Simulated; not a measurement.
```
CeSb (Fm-3m): electron–phonon coupling and resistivity
1.0
     0.00000    3.20285    3.20285
     3.20285    0.00000    3.20285
     3.20285    3.20285    0.00000
Ce Sb
1 1
Direct
  0.00000 0.00000 0.00000
  0.50000 0.50000 0.50000
# method: DFT PBEsol, scalar-relativistic, plane waves, PAW, the trivalent lanthanide norm-conserving with 4f in the core (and 1 further level or step)
# program: unnamed code
# settings of one run: cutoff 653.073 eV, 12×12×12 k-mesh, Methfessel-Paxton occupations, smearing width 0.2 eV, 16×16×16 scattering mesh, 4×4×4 q-mesh
# cost: 8 runs, 26 min in all on 4 threads of Arm Neoverse V2, shared host (the runs of this entry)
# notes: The files freeze the 4f shell of Ce into the core, so its moment is left out. The program’s warnings: eigensolver not converged, mixed PAW set and pseudo functional mismatch. The resistivity is not converged: the component that moves most changes by 22 % between the two finest meshes at 300 K. In the run quoted no mode is imaginary at the wavevectors of the 4×4×4 mesh; wavevectors off that mesh are interpolated. Only scattering by harmonic phonons counts; impurities, grain boundaries and thermal expansion are left out. The 4f shell is frozen in the core as a trivalent ion, so 4f moments, their disorder scattering and any valence change are absent. [rest of the remark cut]
# run: PBEsol, q 4×4×4, k 12×12×12, scattering 16×16×16
# coupling constant λ: 0.119
# log mean phonon energy ħω_log: 13.4 meV
# states at the Fermi level: 0.159 states/eV/spin/cell
# resistivity at 300 K: 26.4 μΩ cm
# Drude plasma energy: 2.34 eV
# resistivity times mean free path: 61.4 × 10⁻¹⁶ Ω m²
# Hall coefficient at 300 K: 149 × 10⁻¹¹ m³/C
# change between its two finest scattering meshes: λ 2 %, resistivity at 300 K 22 %
# time of that run: 19 min
# coupling λ by Gaussian sums at 0.2 eV, norm-conserving, cutoff 1088 eV, q 2×2×2, k 8×8×8: 0.149
```

[Logs are printed without paths, hosts, clocks, repeated set-up lines and the standing remarks that a program may print on its own settings, such as how far it seeks lower states.]

[Hosts, paths, dates, database ids (printed as entryN), source tags and the programs' standing remarks are cut or masked in the printed files.]
